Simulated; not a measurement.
# Charge state +1 of H_i (6-fold void) in Li2TeO3 (C2/m), part 2 of 2

One charge state (+1) of a hydrogen interstitial in Li2TeO3 (C2/m), run in a cell of 192 host atoms with 1 H put in.

Plane-wave PAW DFT, LDA; relaxation and single points of a defect supercell at fixed charge in a uniform background.

So far. Step 2 (Relaxation, LDA): Among the atoms that came to bonding distance: Te167–H193 1.69 Å (from 5.15).

**3. Single point on the relaxed structure**

Level of this step: plane-wave PAW DFT, LDA; single point of a charged defect supercell on the structure relaxed with LDA.

This run also reports how far each state near the gap is spread.

File qp1.point/input.yaml:

```yaml
crystal:
  checkpoint: "../qp1.relax_smeared.run"
  host: checkpoint
total_charge: 1
basis:
  ecutwfc: 420
  xc_grid: 2
hamiltonian:
  xc: lda
kpoints:
  mp_grid: { grid: [1, 1, 1] }
scf:
  occupations: { method: fermi_dirac, width: 0.01 }
  max_iter: 80
output:
  forces: true
  eigenvalues: true
  charged_corrections:
    epsilon: [[2.36, 0.0, -0.04], [0.0, 2.1, 0.0], [-0.04, 0.0, 1.6]]
    static_epsilon: [[4.27, 0.0, -0.11], [0.0, 3.21, 0.0], [-0.11, 0.0, 1.8]]
    defect_position: [0.617613, 0.441194, 0.558806]
  eigenstates: { localisation: true }
  populations: true
  band_densities: [{ bands: [v1, v1] }, { bands: [c1, c1] }]
  write_density: true
  write_potential: true
  volumetric_format: npy
checkpoint:
  write: "../qp1.point.run"
  compress: false
  write_wavefunctions: false
  write_every: 100000
```

Launch:

```
> dft run input.yaml --threads 4 --pin off --max-ram 15073MiB --backend cpu --events-out ev --progress --plain --runs-dir out
```

Numbers of over 12 decimals in the logs are rounded to 6 here.

Output:

```text
[...]
crystal.checkpoint: the structure is that of <dir>, a `relax` run, at its step 42: its result, under lda at a charge of 1 e; 193 atoms read, 0 with a starting moment; no density is read with it (checkpoint.read); crystal.structure_sha256 for this input is
[...]
Crystal: 193 atoms, lattice volume = 4713.459 Å³
Basis set: ecut = 420 eV, 92127 PW (Γ), exchange–correlation on 240×384×288 points (8 copies of the dense FFT grid, shifted against one another)
Bands: 833, of which v1, the nominal top of the filled ones, is band 640 counted from 1 (639 counted from 0)
Symmetry: 1 space group operations
[...]
k-points: 1
[...]
SCF iter   1: F=—  HF=-284772.905119 eV  |F-HF|=—  |Δ(HF+E_count)|=         —  Δρ=9.01e-3  dr2=3.64e0  ethr=1.77e-3  ⟨swp⟩=7.0  Hψ=3620  notcnv=0  defer=65
[...]
SCF iter  11: F=-284771.549673 eV  HF=-284771.549673 eV  |F-HF|=1.05e-9  |Δ(HF+E_count)|=   2.12e-8  Δρ=4.08e-7  dr2=5.93e-9  ethr=7.81e-12  ⟨swp⟩=8.0  Hψ=4501  notcnv=0
SCF 1 converged in 11 iterations: F = -284771.549673 eV  dr2 = 5.93e-9
[...]
SCF converged after 11 iterations
Free energy (F): -284771.549673 eV
[...]
Internal energy: -284771.549673 eV  (E = F + TS)
E sigma→0 (E₀):  -284771.549673 eV
Fermi energy:    0.636255 eV
[...]
--- Forces (eV/Å), atoms counted from 1 ---
  atom   1  Li    -0.00016276    -0.00038676    -0.00006870
  atom   2  Li    -0.00011189    -0.00012516     0.00014363
  [... 23 atoms left out ...]
  atom  26  O      0.00011994    -0.00004018    -0.00009137
  [... 38 atoms left out ...]
  atom  65  Te     0.00002448    -0.00030911     0.00001929
  [... 1 atom left out ...]
  atom  67  Te     0.00004395    -0.00010070    -0.00004199
  [... 9 atoms left out ...]
  atom  77  O      0.00012755     0.00000058    -0.00004596
  atom  78  O     -0.00007401     0.00009551     0.00003312
  [... 41 atoms left out ...]
  atom 120  Te    -0.00032650     0.00023240    -0.00048884
  [... 3 atoms left out ...]
  atom 124  O      0.00060742     0.00035449     0.00002782
  [... 42 atoms left out ...]
  atom 167  Te     0.00336408    -0.00028297    -0.00070801
  [... 15 atoms left out ...]
  atom 183  O     -0.00060477     0.00133674     0.00023727
  [... 9 atoms left out ...]
  atom 193  H     -0.00015155    -0.00002732     0.00105165
  max |Σ_I F_I| component: 1.40e-5 eV/Å
[...]
F Makov-Payne    = n/a  (the rows are of the electrons' constant alone; dft place-levels tells what screens the charge)
[...]
--- Band table (eV) ---
[...]
--- Löwdin populations: 193 sites ---
  site symbol       q [e]
     0     Li      2.2805
     1     Li      2.2816
  [... 23 atoms left out ...]
    25      O      6.9812
  [... 38 atoms left out ...]
    64     Te     14.1186
  [... 1 atom left out ...]
    66     Te     14.1225
  [... 9 atoms left out ...]
    76      O      6.9722
    77      O      6.9722
  [... 41 atoms left out ...]
   119     Te     14.1169
  [... 3 atoms left out ...]
   123      O      6.9787
  [... 42 atoms left out ...]
   166     Te     13.6206
  [... 15 atoms left out ...]
   182      O      6.9104
  [... 9 atoms left out ...]
   192      H      0.9925
  spilling = 0.009227 (of n_electrons = 1280.000000)
--- Band densities, each state counted as filled ---
  window                                       electrons  max residual (eV)  cut levels
  bands: [v1, v1]                               2.000000             2.5e-9           0
  bands: [c1, c1]                               2.000000             4.5e-4           0
```

Run time: 5 min. Hardware: 4 threads of Arm Neoverse V1, shared host; peak memory 8.6 GiB; 20 min of CPU time.

From eigenstates.tsv, first k-point; energies on the run's zero. The participation number counts the atoms that a state is spread over, of 193; bands count from 0.

```csv
spin,band,energy (eV),occupation,participation,largest share on,share
both,634,-0.675,2.00,69.7,O173,0.03
both,635,-0.629,2.00,67.9,O169,0.03
both,636,-0.616,2.00,76.6,O125,0.03
both,637,-0.546,2.00,47.3,O78,0.05
both,638,-0.540,2.00,50.6,O79,0.04
both,639,-0.448,2.00,63.2,O123,0.03
both,640,1.721,0.00,5.6,H193,0.29
both,641,3.329,0.00,8.6,Te22,0.28
both,642,3.346,0.00,6.8,Te22,0.35
both,643,3.511,0.00,29.5,H193,0.11
both,644,3.579,0.00,26.7,Te23,0.15
```

Under LDA at the zone centre alone, the highest filled state is spread over 63 of 193 atoms, and the lowest empty one, 2.17 eV above it, is spread over 6 of 193 atoms.

Löwdin populations of the atoms near the centre, and their excess over far atoms of the same element, which can also hold differences between inequivalent host sites (the log counts sites from 0):

```csv
atom,distance from the centre (Å),electrons,excess
H193,3.94,0.993,-
O77,5.10,6.972,-0.006
Te65,5.13,14.119,0.000
O124,5.18,6.979,0.001
Te67,5.18,14.122,0.004
Te120,5.22,14.117,-0.002
Te167,5.33,13.621,-0.498
O26,5.59,6.981,0.003
```

Smooth density of the highest filled band in the ab plane at fractional z = 0.559, through the centre, with atoms of Li and O and Te within 0.45 Å of it.

Ten steps, logarithmic in the rise over the least value, from '0' (0.00 × 1e-2 Å⁻³) to '9' (4.92 × 1e-2 Å⁻³), each cell a mean:
```
22100000000000000000000000000000012345542012
11000000000000111000000000000000000012333201
00000000110001246763000000000000000000000000
00000000023320025664210000000000000000000000
00000000002332000011100000000000000000000000
00000000000011100000000000000000000000000000
00000000000012232200011100000000000000000000
00000000000000011211001000000000000000000000
00000000000000000000000000000000000000110000
00000000000000000000000000000000000000011000
00000000000000000000000000000000000000000000
00000000000000000000000000000000000000000000
00000000000000000000000000000000000000000000
00000000000000121000000000000000000000000000
00000000000000025642000000000000000000000000
00000000001110002553100000000000000000000000
00000000001221000001100000000000000000000000
00000000000011100000000000000000000000000000
00000000000001222100010000000000000000000000
00000000000000001110001000000000000034320000
00000000000000000000000000000112101236998520
00000000000000000000000000000013554214798742
00000000000000000000000000000002566420012332
00000000000000000000000000000000122321000011
```
Columns run along a (16.3 Å), rows up along b (27.3 Å). Atoms in or near the plane, at fractional coordinates: Li at (0.01, 0.03), Li at (0.51, 0.28), O at (0.41, 0.37), O at (0.90, 0.12), O at (0.79, 0.06), Li at (0.03, 0.52), Li at (0.51, 0.78), Te at (0.83, 0.51), O at (0.40, 0.87), O at (0.90, 0.62).

Smooth density of the lowest empty band in the ab plane at fractional z = 0.559, through the centre, with atoms of Li and O and Te within 0.45 Å of it.

Ten even steps from '0' (0.00 Å⁻³) to '9' (0.16 Å⁻³), each cell a mean:
```
00000000000000000000000000000000000000000000
00000000000000000000000000000000000000000000
00000000000000000000000000000000000000000000
00000000000000000000000000000000000000000000
00000000000000000000000000000000000000000000
00000000000000000000000000000000000000000000
00000000000000000000000000000000000000000000
00000000000000000000000000000000000000000000
00000000000000000000000000000000000000000000
00000000000000000000000000000000000000000000
00000000000000000000000000000000011000000000
00000000000000000000000000000000002553551000
20000000000000000000000000000000001234589412
10000000000000000000000000000000000258743320
00000000000000000000000000000000000001233100
00000000000000000000000000000000000000000000
00000000000000000000000000000000000000000000
00000000000000000000000000000000000000000000
00000000000000000000000000000000000000000000
00000000000000000000000000000000000000000000
00000000000000000000000000000000000000000000
00000000000000000000000000000000000000000000
00000000000000000000000000000000000000000000
00000000000000000000000000000000000000000000
```
Columns run along a (16.3 Å), rows up along b (27.3 Å). Atoms in or near the plane, at fractional coordinates: Li at (0.01, 0.03), Li at (0.51, 0.28), O at (0.41, 0.37), O at (0.90, 0.12), O at (0.79, 0.06), Li at (0.03, 0.52), Li at (0.51, 0.78), Te at (0.83, 0.51), O at (0.40, 0.87), O at (0.90, 0.62).

Valence density in the ab plane at fractional z = 0.559, through the centre, with atoms of Li and O and Te within 0.45 Å of it. It is the smooth field of the valence electrons, not physical close to the nuclei.

Ten steps, logarithmic in the rise over the least value, from '0' (0.0 e/Å³) to '9' (4.7 e/Å³), each cell a mean:
```
54332211111111100000000000000000001245554455
44432111111234443100000000000000000001223223
01111122221123689974100000000000000000000000
00000013567652236898631000000000000000000000
00000000136787531123444200000000000000000000
00000000001356665333347874110000000000000000
00000000000013456544565443211111111110000000
00000000000000012333335543211111123444210000
00000000000000000000001111111221112468986310
10000000000000000000000000001234543224789853
53100000000000000000000000000012456653222344
69962100000000000000000000000000124699974333
76443221111121100000000000000000002357997666
56653211111234554210000000000000000124444434
11122222222113579985200000000000000000011111
00000012467753235888642000000000000000000000
00000000135787642122345310000000000000000000
00000000001345665433336874110000000000000000
00000000000012456554555433221111112110000000
00000000000000012333334443211111123444321000
00000000000000000000001111112232212358997420
10000000000000000000000000001356775323689864
42100000000000000000000000000013678753212334
78741100000000000000000000000000134566533333
```
Columns run along a (16.3 Å), rows up along b (27.3 Å). Atoms in or near the plane, at fractional coordinates: Li at (0.01, 0.03), Li at (0.51, 0.28), O at (0.41, 0.37), O at (0.90, 0.12), O at (0.79, 0.06), Li at (0.03, 0.52), Li at (0.51, 0.78), Te at (0.83, 0.51), O at (0.40, 0.87), O at (0.90, 0.62).

**4. What came out**

| Property | Result |
| --- | --- |
| charge | +1 |
| total moment | none, the run has no spin polarisation |
| energy gained in the first finished relaxation of this state as set up | 6.20 eV, from the start as set up |
| largest displacement from the places given at the start | 3.94 Å |
| neighbours of H193 | Te 1.69, O 2.54, O 2.72, O 2.96, O 2.96, Li 3.71, Li 3.71 Å |
| highest filled state at the first k-point | spread over 63 of 193 atoms |
| lowest empty state at the first k-point | 2.17 eV above it, spread over 6 of 193 atoms |

In words: At charge +1 the cell relaxes by 6.20 eV from its start (a figure that depends in part on that start) in its first finished relaxation; after the last one (LDA) atoms stand up to 3.94 Å from the places given at the start; at the first k-point the highest filled state is spread over 63 of 193 atoms and the lowest empty one lies 2.17 eV above it. The energy fell by 6.204 eV from the randomly displaced start; against the sites as typed, H193 ends farthest off, by 3.94 Å. H193 ends 3.94 Å from where it was put, so the defect's name tells the start alone. Keep in mind: LDA makes the gap too small and tends to spread out bound carriers; spin–orbit coupling, which can matter with heavy atoms, is left out.

[Logs are printed without paths, hosts, clocks, repeated set-up lines and the standing remarks that a program may print on its own settings, such as how far it seeks lower states.]

[Hosts, paths, dates, database ids (printed as entryN), source tags and the programs' standing remarks are cut or masked in the printed files.]

[A defect's name tells the site on which it was built; relaxed atoms can leave that site.]

[For some hosts the program warned that the k-mesh of the response run may be too coarse for force constants and the static dielectric constant; such warnings are not shown here.]
